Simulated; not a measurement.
## Collinear magnetic orders of CrBr2

A self-consistent run ends on one state, which hangs on the start. Several orders of CrBr2 are therefore started and their energies compared.

Method: PBE with U = 3.5 eV on Cr d; plane-wave spin-polarised DFT, collinear, default PAW files, self-consistent single point.

In doubt: couplings from runs with rigid moments are approximate, which bears on exchange couplings and what follows from them.

**1. The structure**

It takes space group C2/m (No. 12, monoclinic). Conventional cell: a = 7.489 Å, b = 3.662 Å, c = 6.507 Å, α = 90.00°, β = 96.41°, γ = 90.00°. Cr has 6 Br at 2.55 to 3.20 Å nearest. Br has 3 Cr at 2.55 to 3.20 Å nearest. Farther neighbours and most contacts between anions are not listed.

**2. Run 1 (ferro +)**

A self-consistent run from these starting moments shows which magnetic state they lead to.

All moments start parallel, the simplest order.

input.yaml reads:

```yaml
crystal:
  lattice:
    - [3.744669, -1.831055, 0.0]
    - [3.744669, 1.831055, 0.0]
    - [-0.726847, 0.0, 6.465946]
  atoms:
    - { symbol: Cr, position: [0.0, 0.0, 0.0], spin: 3.0 }
    - { symbol: Br, position: [0.645774, 0.645774, 0.233228] }
    - { symbol: Br, position: [0.354226, 0.354226, 0.766772] }
magnetization:
  spin_polarized: true
kpoints:
  mp_grid: { grid: [10, 10, 6] }
hamiltonian:
  xc: pbe
  hubbard: { sites: [{ species: Cr, l: d, u_eff: 3.5 }] }
scf:
  occupations: { method: fermi_dirac, width: 0.05 }
checkpoint:
  write: ground.run
  compress: false
  write_wavefunctions: false
  write_every: 100000
```

Launch:

```bash
dft run input.yaml --threads 2 --pin off --max-ram 5120MiB --backend cpu --events-out ev --progress --plain --runs-dir out
```

Numbers of over 12 decimals in the logs are rounded to 6 here.

Output:

```text
Cr: projections on atomic orbitals take those of the free atom [Ne] 3s2 3p6 3d5 4s1, of charge +0.00 (hamiltonian.pseudopotentials.projection_atoms); the dataset's partial waves leave at most 7.0e-7 of an orbital's norm unspanned inside its sphere
Br: projections on atomic orbitals take those of the free atom [Ar 3d10] 4s2 4p5, of charge +0.00 (hamiltonian.pseudopotentials.projection_atoms); the dataset's partial waves leave at most 2.8e-6 of an orbital's norm unspanned inside its sphere
Engine: dft, aarch64-unknown-linux-gnu
Pseudopotentials: kind: paw
Pseudopotential: Cr, paw, valence charge 14, recommended cutoff 420 eV (normal), Cr.paw
Pseudopotential: Br, paw, valence charge 7, recommended cutoff 420 eV (normal), Br.paw
Functional definition: PBE
  parameter kappa = 0.804
  parameter beta = 0.066725
  exchange = pbe_x(kappa = kappa, mu = beta*pi^2/3)
  correlation = pbe_c(beta = beta)
Crystal: 3 atoms, lattice volume = 88.670 Å³
Basis set: ecut = 420 eV, 1723 PW (Γ)
Bands: 20, of which v1, the nominal top of the filled ones, is band 14 counted from 1 (13 counted from 0)
Symmetry: 4 space group operations
Space group: C2/m (ITA 12), of the structure as read, at distance tolerance 4.5e-5 Å
Magnetic group: BNS 12.58 (UNI 65), of the structure as read, at distance tolerance 4.5e-5 Å
k-points: 172 of 600
Non-local potential: Cr, projectors of the file, l = 0: 3, l = 1: 2, l = 2: 3, l = 3: 1
Non-local potential: Br, projectors of the file, l = 0: 2, l = 1: 2, l = 2: 2
PAW form: soft (Blöchl's): semilocal exchange-correlation on the pseudo side does not see the compensation charge
PAW one-centre angular grid: Cr, 590 points (default); XC on 64 Gauss nodes
PAW one-centre angular grid: Br, 110 points (default); XC on 64 Gauss nodes
Initial density: superposition of atomic densities (chi_scale 0.1, normalization cell, long waves kept (reshape's long-wave potential 0.18 eV rms))
Starting moments: Σ|m| = 3 μB on 1 of 3 sites
Initial wavefunctions: pseudopotential atomic-orbital guess
Functional: x = pbe(κ = 0.804, μ = 0.219515), c = pbe(β = 0.066725)
SCF iter   1: F=—  HF=-8945.363874 eV  |F-HF|=—  |Δ(HF+E_count)|=         —  Δρ=7.55e-2 (↑7.55e-2 ↓2.03e-2)  dr2=1.07e1  dr2_m=1.16e0  M=4.000 μB ∫|m|=4.549 μB  β_m=1.00  ethr=3.10e-3  ⟨swp⟩=6.2  Hψ=33738  notcnv=0
preconditioner: auto → Resta (q_TF=auto, 2.251 Å⁻¹)  ε∞=4.9  [insulator: Δε(μ)=0.202 eV  Ē_g=8.956 eV  σ=0.050 eV  W_gap=0.76  n_scr=22 (ndim 8)  ℏωp=17.6 eV  f_vac=0.077  D(μ)=0.17/eV (n_scr^D=0)  ε∞_Penn≈4.9]
spin=Collinear: Resta preconditioning applied to the charge; magnetization (m = ρ↑ − ρ↓) channel mixes plain (no charge-response kernel on spin).
SCF iter   2: F=—  HF=-8944.211430 eV  |F-HF|=—  |Δ(HF+E_count)|=    1.15e0  Δρ=1.72e-2 (↑1.72e-2 ↓8.40e-3)  dr2=7.43e-1  dr2_m=5.18e-2  M=4.000 μB ∫|m|=4.501 μB  β_m=1.00  ethr=3.10e-3  ⟨swp⟩=3.0  Hψ=17371  notcnv=0  defer=352
SCF iter   3: F=—  HF=-8944.583816 eV  |F-HF|=—  |Δ(HF+E_count)|=   3.72e-1  Δρ=1.04e-2 (↑1.04e-2 ↓6.34e-3)  dr2=2.80e-1  dr2_m=5.36e-3  M=4.000 μB ∫|m|=4.481 μB  β_m=1.00  ethr=2.65e-3  ⟨swp⟩=2.0  Hψ=9370  notcnv=0  defer=352
SCF iter   4: F=—  HF=-8944.738561 eV  |F-HF|=—  |Δ(HF+E_count)|=   1.55e-1  Δρ=2.98e-3 (↑2.98e-3 ↓1.69e-3)  dr2=1.61e-2  dr2_m=1.13e-3  M=4.000 μB ∫|m|=4.469 μB  β_m=0.30  ethr=9.99e-4  ⟨swp⟩=2.2  Hψ=13068  notcnv=0  defer=352
Mixer restart at iter 4: flushing history
spin-set hold released at iteration 4 (site moments contracting): the magnetisation degrees of freedom join the quasi-Newton model from the next iteration; the mixer history was flushed
SCF iter   5: F=—  HF=-8944.843371 eV  |F-HF|=—  |Δ(HF+E_count)|=   1.05e-1  Δρ=2.87e-3 (↑2.87e-3 ↓1.38e-3)  dr2=1.72e-2  dr2_m=8.30e-4  M=4.000 μB ∫|m|=4.431 μB  β_m=0.65  ethr=5.76e-5  ⟨swp⟩=2.4  Hψ=12562  notcnv=0  defer=352
SCF iter   6: F=—  HF=-8944.975495 eV  |F-HF|=—  |Δ(HF+E_count)|=   1.32e-1  Δρ=3.71e-3 (↑3.71e-3 ↓1.32e-3)  dr2=1.44e-2  dr2_m=1.75e-3  M=4.000 μB ∫|m|=4.371 μB  β_m=0.58  ethr=5.76e-5  ⟨swp⟩=2.4  Hψ=13230  notcnv=0  defer=352
SCF iter   7: F=—  HF=-8944.974226 eV  |F-HF|=—  |Δ(HF+E_count)|=   1.27e-3  Δρ=9.11e-4 (↑9.11e-4 ↓4.69e-4)  dr2=6.08e-4  dr2_m=2.98e-4  M=4.000 μB ∫|m|=4.337 μB  β_m=0.79  ethr=5.13e-5  ⟨swp⟩=2.0  Hψ=13967  notcnv=0  defer=352
SCF iter   8: F=—  HF=-8944.975373 eV  |F-HF|=—  |Δ(HF+E_count)|=   1.15e-3  Δρ=2.57e-4 (↑2.57e-4 ↓1.64e-4)  dr2=4.38e-5  dr2_m=3.07e-5  M=4.000 μB ∫|m|=4.322 μB  β_m=0.90  ethr=2.17e-6  ⟨swp⟩=2.0  Hψ=10354  notcnv=0  defer=352
SCF iter   9: F=—  HF=-8944.975512 eV  |F-HF|=—  |Δ(HF+E_count)|=   1.39e-4  Δρ=6.76e-5 (↑6.76e-5 ↓1.94e-5)  dr2=3.20e-6  dr2_m=1.19e-6  M=4.000 μB ∫|m|=4.314 μB  β_m=0.95  ethr=1.56e-7  ⟨swp⟩=2.1  Hψ=11505  notcnv=0  defer=352
SCF iter  10: F=—  HF=-8944.975516 eV  |F-HF|=—  |Δ(HF+E_count)|=   3.50e-6  Δρ=1.28e-5 (↑1.28e-5 ↓6.40e-6)  dr2=3.80e-7  dr2_m=1.29e-8  M=4.000 μB ∫|m|=4.314 μB  β_m=0.97  ethr=1.14e-8  ⟨swp⟩=2.0  Hψ=10367  notcnv=0  defer=352
SCF iter  11: F=-8944.975516 eV  HF=-8944.975516 eV  |F-HF|=3.17e-8  |Δ(HF+E_count)|=   3.52e-7  Δρ=3.84e-6 (↑3.84e-6 ↓1.69e-6)  dr2=5.06e-8  dr2_m=1.92e-9  M=4.000 μB ∫|m|=4.314 μB  ethr=3.57e-10  ⟨swp⟩=3.0  Hψ=15328  notcnv=0
SCF 1 converged in 11 iterations: F = -8944.975516 eV  dr2 = 5.06e-8
  greatest PAW one-centre occupation: 1.000 electrons in one spin orbital (limit 2), on the Cr atom at site 0 (counted from 0), in its partial waves of l = 0
SCF converged after 11 iterations
Magnetization: 4.0000 μB (16.0000 up, 12.0000 down)
Absolute magnetization: 4.3105 μB (∫|ρ↑−ρ↓|, with the PAW one-centre terms)
Spin contamination: 0.0513 ħ² per cell (⟨S²⟩ above its minimum at these occupations)
Per-site moments (μB) at R_I (Å): [(3.590349, 1.049847), (-0.050438, 1.049847), (-0.050438, 1.049847)]
Free energy (F): -8944.975516 eV
Harris-Foulkes:  -8944.975516 eV  (|F-HF|=3.17e-8)
Internal energy: -8944.975516 eV  (E = F + TS)
E sigma→0 (E₀):  -8944.975516 eV
Fermi energy:    4.436560 eV
--- Per-component energies (eV) ---
  E_band       = -383.352188
  E_kinetic    = 606.874477
  E_local      = -3153.948462  (includes V_loc(G=0)·N_el)
  E_nonlocal   = 226.668690
  E_hartree    = 1297.020929
  E_xc         = -665.595558
  E_vxc        = -381.039650  (∫ρ·V_xc dr)
  E_hubbard    = 0.959735  (on-site DFT+U / exact-exchange correction)
  E_vhub       = -6.192366  (the Hubbard potential's part of the band-sum identity)
  E_paw        = -5693.619363  (= ΣΔE_a)
  E_vpaw       = -269.746618  (= ΣTr[D̂ρ^β])
  E_aug_tail   = 0.000351  (compensation charges beyond the density's cutoff)
  E_ewald      = -1563.336315
  E_smearing   = -0.000000  (= −TS)
  E_closure    = -0.000000  (closes the sum)
  Σ components = -8944.975516   (vs F -8944.975516, Δ=0.00e0)
Occupation matrices written to <dir>
```

Wall time 33 s (2 threads of Arm Neoverse N1, shared host); peak memory 0.76 GiB.

Site moment by atom:

| atom | site moment (μB) |
| --- | --- |
| Cr1 | 3.59 |
| Br2 | -0.05 |
| Br3 | -0.05 |

The run ends ferromagnetic, with moments up to 3.59 μB.

**3. Start 2: antiferro q=(1/2,1/2,0) +−**

Wavevectors q are in fractions of the reciprocal vectors of the first cell as typed.

Now an order with opposed moments, at the same cutoff and smearing.

The shells start from the occupation matrices of the lowest run so far, in the hope that the orders share one orbital state.

This order needs a doubled cell of 6 atoms.

input.yaml reads:

```yaml
crystal:
  lattice:
    - [7.489338, -3.66211, 0.0]
    - [7.489338, 0.0, 0.0]
    - [-0.726847, 0.0, 6.465946]
  atoms:
    - { symbol: Cr, position: [0.0, 0.0, 0.0], spin: 3.0 }
    - { symbol: Cr, position: [0.5, 0.0, 0.0], spin: -3.0 }
    - { symbol: Br, position: [0.0, 0.645774, 0.233228] }
    - { symbol: Br, position: [0.5, 0.645774, 0.233228] }
    - { symbol: Br, position: [0.0, 0.354226, 0.766772] }
    - { symbol: Br, position: [0.5, 0.354226, 0.766772] }
magnetization:
  spin_polarized: true
kpoints:
  mp_grid: { grid: [5, 10, 6] }
hamiltonian:
  xc: pbe
  hubbard:
    occupation_matrices:
      a0_more:
        matrix:
          - [0.9934, 0.0012, 0.0, 0.0, 0.0]
          - [0.0012, 0.9874, 0.0, -0.0048, 0.0]
          - [0.0, 0.0, 0.5197, 0.0, 0.2889]
          - [0.0, -0.0048, 0.0, 0.9903, 0.0]
          - [0.0, 0.0, 0.2889, 0.0, 0.8191]
      a0_less:
        matrix:
          - [0.0324, -0.0058, 0.0, 0.0034, 0.0]
          - [-0.0058, 0.043, 0.0, 0.0101, 0.0]
          - [0.0, 0.0, 0.1338, 0.0, -0.0647]
          - [0.0034, 0.0101, 0.0, 0.0464, 0.0]
          - [0.0, 0.0, -0.0647, 0.0, 0.0699]
    sites:
      - { site: 0, l: d, u_eff: 3.5, starting_ns: [{ spin: up, occupation_matrix: a0_more }, { spin: down, occupation_matrix: a0_less }] }
      - { site: 1, l: d, u_eff: 3.5, starting_ns: [{ spin: up, occupation_matrix: a0_less }, { spin: down, occupation_matrix: a0_more }] }
scf:
  occupations: { method: fermi_dirac, width: 0.05 }
  lower_state_search: "off"
checkpoint:
  write: ground.run
  compress: false
  write_wavefunctions: false
  write_every: 100000
```

Output:

```text
[...]
Crystal: 6 atoms, lattice volume = 177.340 Å³
Basis set: ecut = 420 eV, 3469 PW (Γ)
Bands: 38, of which v1, the nominal top of the filled ones, is band 28 counted from 1 (27 counted from 0)
[... 1 set-up line as in the run before ...]
[...]
k-points: 96 of 300
[...]
Starting moments: Σ|m| = 6 μB on 2 of 6 sites
Starting magnetic order: antiferromagnet; a translation exchanges its spin sublattices: spin-degenerate at every k-point
[...]
SCF iter   1: F=—  HF=-17891.060665 eV  |F-HF|=—  |Δ(HF+E_count)|=         —  Δρ=4.74e-2 (↑4.74e-2 ↓4.74e-2)  dr2=1.45e1  dr2_m=1.88e0  M=0.000 μB ∫|m|=8.651 μB  β_m=1.00  ethr=3.10e-3  ⟨swp⟩=8.2  Hψ=17013  notcnv=0  defer=5
[...]
SCF iter  12: F=-17889.962166 eV  HF=-17889.962166 eV  |F-HF|=1.86e-8  |Δ(HF+E_count)|=   8.46e-7  Δρ=2.31e-6 (↑2.31e-6 ↓2.31e-6)  dr2=3.95e-8  dr2_m=2.72e-9  M=0.000 μB ∫|m|=8.599 μB  ethr=1.79e-10  ⟨swp⟩=1.8  Hψ=9297  notcnv=0
SCF 1 converged in 12 iterations: F = -17889.962166 eV  dr2 = 3.95e-8
[...]
SCF converged after 12 iterations
Magnetization: 0.0000 μB (28.0000 up, 28.0000 down)
Absolute magnetization: 8.5962 μB (∫|ρ↑−ρ↓|, with the PAW one-centre terms)
[...]
Per-site moments (μB) at R_I (Å): [(3.585261, 1.049847), (-3.585261, 1.049847), (0.068624, 1.049847), (-0.068624, 1.049847), (0.068624, 1.049847), (-0.068624, 1.049847)]
Free energy (F): -17889.962166 eV
[...]
Internal energy: -17889.962166 eV  (E = F + TS)
E sigma→0 (E₀):  -17889.962166 eV
Fermi energy:    4.313430 eV
[...]
--- Specified on-site occupations, and those of the state reported ---
  electrons in the specified blocks: 9.2708 specified, 9.2741 found
  site 1 (l=d) ↑: largest change of an orbital's occupation 0.0027; electrons 0.3255 specified, 0.3284 found; spectral distance 0.0017
  site 0 (l=d) ↓: largest change of an orbital's occupation 0.0027; electrons 0.3255 specified, 0.3284 found; spectral distance 0.0017
[...]
Occupation matrices written to <dir>
```

Wall time 39 s (2 threads); peak memory 1.2 GiB; 77 s of CPU time.

Site moment by atom:

| atom | site moment (μB) |
| --- | --- |
| Cr1 | 3.59 |
| Cr2 | -3.59 |
| Br3 | 0.07 |
| Br4 | -0.07 |
| Br5 | 0.07 |
| Br6 | -0.07 |

The run ends antiferromagnetic, with moments up to 3.59 μB, 1.86 meV an atom below the first run in free energy.

**4. Order 3, typed as antiferro q=(0,1/2,0) +−**

A self-consistent run from these starting moments shows which magnetic state they lead to.

The shells start from the occupation matrices of the lowest run so far, in the hope that the orders share one orbital state.

This order needs a doubled cell of 6 atoms.

This run holds the same structure in another cell (a 8.337 → 4.168 Å, b 7.489 → 8.337 Å, α 96.4 → 95.8°, γ 26.1 → 52.1°).

input.yaml reads:

```yaml
crystal:
  lattice:
    - [3.744669, -1.831055, 0.0]
    - [7.489338, 3.66211, 0.0]
    - [-0.726847, 0.0, 6.465946]
  atoms:
    - { symbol: Cr, position: [0.0, 0.0, 0.0], spin: 3.0 }
    - { symbol: Cr, position: [0.0, 0.5, 0.0], spin: -3.0 }
    - { symbol: Br, position: [0.645774, 0.322887, 0.233228] }
    - { symbol: Br, position: [0.645774, 0.822887, 0.233228] }
    - { symbol: Br, position: [0.354226, 0.177113, 0.766772] }
    - { symbol: Br, position: [0.354226, 0.677113, 0.766772] }
magnetization:
  spin_polarized: true
kpoints:
  mp_grid: { grid: [10, 5, 6] }
hamiltonian:
  xc: pbe
  hubbard:
    occupation_matrices:
      a0_more:
        matrix:
          - [0.9934, 0.001, 0.0, -0.0001, 0.0]
          - [0.001, 0.9867, 0.0, -0.0051, 0.0]
          - [0.0, 0.0, 0.5212, 0.0, 0.2898]
          - [-0.0001, -0.0051, 0.0, 0.9902, 0.0]
          - [0.0, 0.0, 0.2898, 0.0, 0.817]
      a0_less:
        matrix:
          - [0.0325, -0.0051, 0.0, 0.0039, 0.0]
          - [-0.0051, 0.0452, 0.0, 0.0108, 0.0]
          - [0.0, 0.0, 0.1345, 0.0, -0.0644]
          - [0.0039, 0.0108, 0.0, 0.0462, 0.0]
          - [0.0, 0.0, -0.0644, 0.0, 0.07]
    sites:
      - { site: 0, l: d, u_eff: 3.5, starting_ns: [{ spin: up, occupation_matrix: a0_more }, { spin: down, occupation_matrix: a0_less }] }
      - { site: 1, l: d, u_eff: 3.5, starting_ns: [{ spin: up, occupation_matrix: a0_less }, { spin: down, occupation_matrix: a0_more }] }
scf:
  occupations: { method: fermi_dirac, width: 0.05 }
  lower_state_search: "off"
checkpoint:
  write: ground.run
  compress: false
  write_wavefunctions: false
  write_every: 100000
```

Output:

```text
[...]
Crystal: 6 atoms, lattice volume = 177.340 Å³
Basis set: ecut = 420 eV, 3447 PW (Γ)
Bands: 38, of which v1, the nominal top of the filled ones, is band 28 counted from 1 (27 counted from 0)
Symmetry: 2 space group operations
[...]
k-points: 152 of 300
[...]
Starting moments: Σ|m| = 6 μB on 2 of 6 sites
[...]
Free energy (F): -17889.954907 eV
[...]
Internal energy: -17889.954907 eV  (E = F + TS)
E sigma→0 (E₀):  -17889.954907 eV
Fermi energy:    4.342259 eV
[...]
--- Specified on-site occupations, and those of the state reported ---
  electrons in the specified blocks: 9.2738 specified, 9.2786 found
[...]
Occupation matrices written to <dir>
[key lines of the parts left out:]
SCF converged after 14 iterations
Magnetization: 0.0000 μB (28.0000 up, 28.0000 down)
```

The job ended after 1.8 min (2 threads; peak memory 1.6 GiB; 3.2 min of CPU time).

Site moment by atom:

| atom | site moment (μB) |
| --- | --- |
| Cr1 | 3.58 |
| Cr2 | -3.58 |
| Br3 | -0.01 |
| Br4 | 0.01 |
| Br5 | 0.01 |
| Br6 | -0.01 |

The run ends antiferromagnetic, with moments up to 3.58 μB, 0.646 meV an atom below the first run in free energy.

**5. Order 4, typed as ferro +**

An open shell under U can end in several orbital states, so this order is run again from the occupation matrices of the lowest run so far.

input.yaml reads:

```yaml
crystal:
  lattice:
    - [3.744669, -1.831055, 0.0]
    - [3.744669, 1.831055, 0.0]
    - [-0.726847, 0.0, 6.465946]
  atoms:
    - { symbol: Cr, position: [0.0, 0.0, 0.0], spin: 3.0 }
    - { symbol: Br, position: [0.645774, 0.645774, 0.233228] }
    - { symbol: Br, position: [0.354226, 0.354226, 0.766772] }
magnetization:
  spin_polarized: true
kpoints:
  mp_grid: { grid: [10, 10, 6] }
hamiltonian:
  xc: pbe
  hubbard:
    occupation_matrices:
      a0_more:
        matrix:
          - [0.9934, 0.001, 0.0, -0.0001, 0.0]
          - [0.001, 0.9867, 0.0, -0.0051, 0.0]
          - [0.0, 0.0, 0.5212, 0.0, 0.2898]
          - [-0.0001, -0.0051, 0.0, 0.9902, 0.0]
          - [0.0, 0.0, 0.2898, 0.0, 0.817]
      a0_less:
        matrix:
          - [0.0325, -0.0051, 0.0, 0.0039, 0.0]
          - [-0.0051, 0.0452, 0.0, 0.0108, 0.0]
          - [0.0, 0.0, 0.1345, 0.0, -0.0644]
          - [0.0039, 0.0108, 0.0, 0.0462, 0.0]
          - [0.0, 0.0, -0.0644, 0.0, 0.07]
    sites:
      - { site: 0, l: d, u_eff: 3.5, starting_ns: [{ spin: up, occupation_matrix: a0_more }, { spin: down, occupation_matrix: a0_less }] }
scf:
  occupations: { method: fermi_dirac, width: 0.05 }
  lower_state_search: "off"
checkpoint:
  write: ground.run
  compress: false
  write_wavefunctions: false
  write_every: 100000
```

Output:

```text
[...]
Crystal: 3 atoms, lattice volume = 88.670 Å³
Basis set: ecut = 420 eV, 1723 PW (Γ)
Bands: 20, of which v1, the nominal top of the filled ones, is band 14 counted from 1 (13 counted from 0)
[... 1 set-up line as in the run before ...]
[...]
k-points: 172 of 600
[...]
Starting moments: Σ|m| = 3 μB on 1 of 3 sites
[...]
Per-site moments (μB) at R_I (Å): [(3.590368, 1.049847), (-0.050445, 1.049847), (-0.050445, 1.049847)]
Free energy (F): -8944.975516 eV
[...]
Internal energy: -8944.975516 eV  (E = F + TS)
E sigma→0 (E₀):  -8944.975516 eV
Fermi energy:    4.436448 eV
[...]
--- Specified on-site occupations, and those of the state reported ---
  electrons in the specified blocks: 4.6369 specified, 4.6354 found
[...]
Occupation matrices written to <dir>
[key lines of the parts left out:]
SCF converged after 11 iterations
Magnetization: 4.0000 μB (16.0000 up, 12.0000 down)
```

Wall time 33 s (2 threads); peak memory 0.75 GiB.

The run ends ferromagnetic, with moments up to 3.59 μB.

It ends on the same state as the earlier run of this order.

**6. Energies of the orders**

Lowest of the starts tried; no proof of the ground state. Ranking, by row:

| typed order | final state | order kept | energy over the lowest (meV an atom) | energy (meV a magnetic atom) | largest moment (μB) | net moment (μB a cell) | atoms |
| --- | --- | --- | --- | --- | --- | --- | --- |
| antiferro q=(1/2,1/2,0) +- | antiferromagnetic | yes | 0 | 0 | 3.585 | 0 | 6 |
| antiferro q=(0,1/2,0) +- | antiferromagnetic | yes | 1.21 | 3.63 | 3.577 | 0 | 6 |
| ferro + | ferromagnetic | yes | 1.856 | 5.567 | 3.59 | 4 | 3 |

**7. Against a Heisenberg model**

Couplings from a run on the lowest state (rigid moments), the nearest shells, then any above a tenth of the largest J:

| pair | distance (Å) | mean J (meV) | range within the shell (meV) |
| --- | --- | --- | --- |
| Cr–Cr | 3.66 | -0.162 | 0 |
| Cr–Cr | 4.17 | -0.672 | 0 |
| Cr–Cr | 6.51 | 1.7e-4 | 0 |
| Cr–Cr | 6.65 | -0.00242 | 0 |
| Cr–Cr | 7.32 | -0.324 | 0 |
| Cr–Cr | 7.37 | 0.0153 | 0 |
| Cr–Cr | 7.47 | 0.00776 | 0 |
| Cr–Cr | 7.49 | -0.00763 | 0 |

With E = −Σ J e·e over ordered pairs, summed pair by pair out to 11.61 Å, the orders cost (meV a magnetic atom):

| typed order | self-consistent | from the couplings |
| --- | --- | --- |
| antiferro q=(1/2,1/2,0) +- | 0.0 | 0.0 |
| antiferro q=(0,1/2,0) +- | 3.6 | 2.0 |
| ferro + | 5.6 | 5.4 |

**8. Results**

- lowest state found: antiferromagnetic (typed antiferro q=(1/2,1/2,0) +−)
- largest site moment in that state: 3.59 μB
- net moment a cell in that state: 0 μB
- next state: antiferromagnetic, 3.63 meV a magnetic atom higher

In words: Of the runs that finished, the antiferromagnetic state from the start «antiferro q=(1/2,1/2,0) +−» lies lowest, with moments up to 3.59 μB, 3.6 meV a magnetic atom below the next, another antiferromagnetic state. The moments on Cr change by no more than 1 % between the orders, so they keep their size. A coupling run on the lowest state with moments reads a negative rotation (-1.7 meV a cell at q = (0.20, 0.00, -0.50) of its cell, a point of a coarse mesh), so another order, collinear or not, may lie lower; for orders in the ranking the self-consistent energies outweigh this reading. The couplings rank the orders as the self-consistent runs do; the largest miss is 1.60 meV, on an order at 3.63 meV.

**Limits.** Only 3 distinct collinear end states were compared; further patterns, canted and longer-period orders are not in the ranking. The cell is a computed entry of a database, at its computed volume; whether it is the phase that this substance takes at low temperature was not checked, so the results belong to this structure alone. The program's own search for lower states was off in the run that this rests on.

[Logs and program files are shortened in this print: banners, set-up blocks, solver, clock and traceback lines can be left out without a mark of their own.]

[Logs are printed without paths, hosts, clocks, repeated set-up lines and the standing remarks that a program may print on its own settings, such as how far it seeks lower states.]

[Hosts, paths, dates, database ids (printed as entryN), source tags and the programs' standing remarks are cut or masked in the printed files.]

[Where a cell is said to come from a database of computed structures, the database is the Materials Project.]
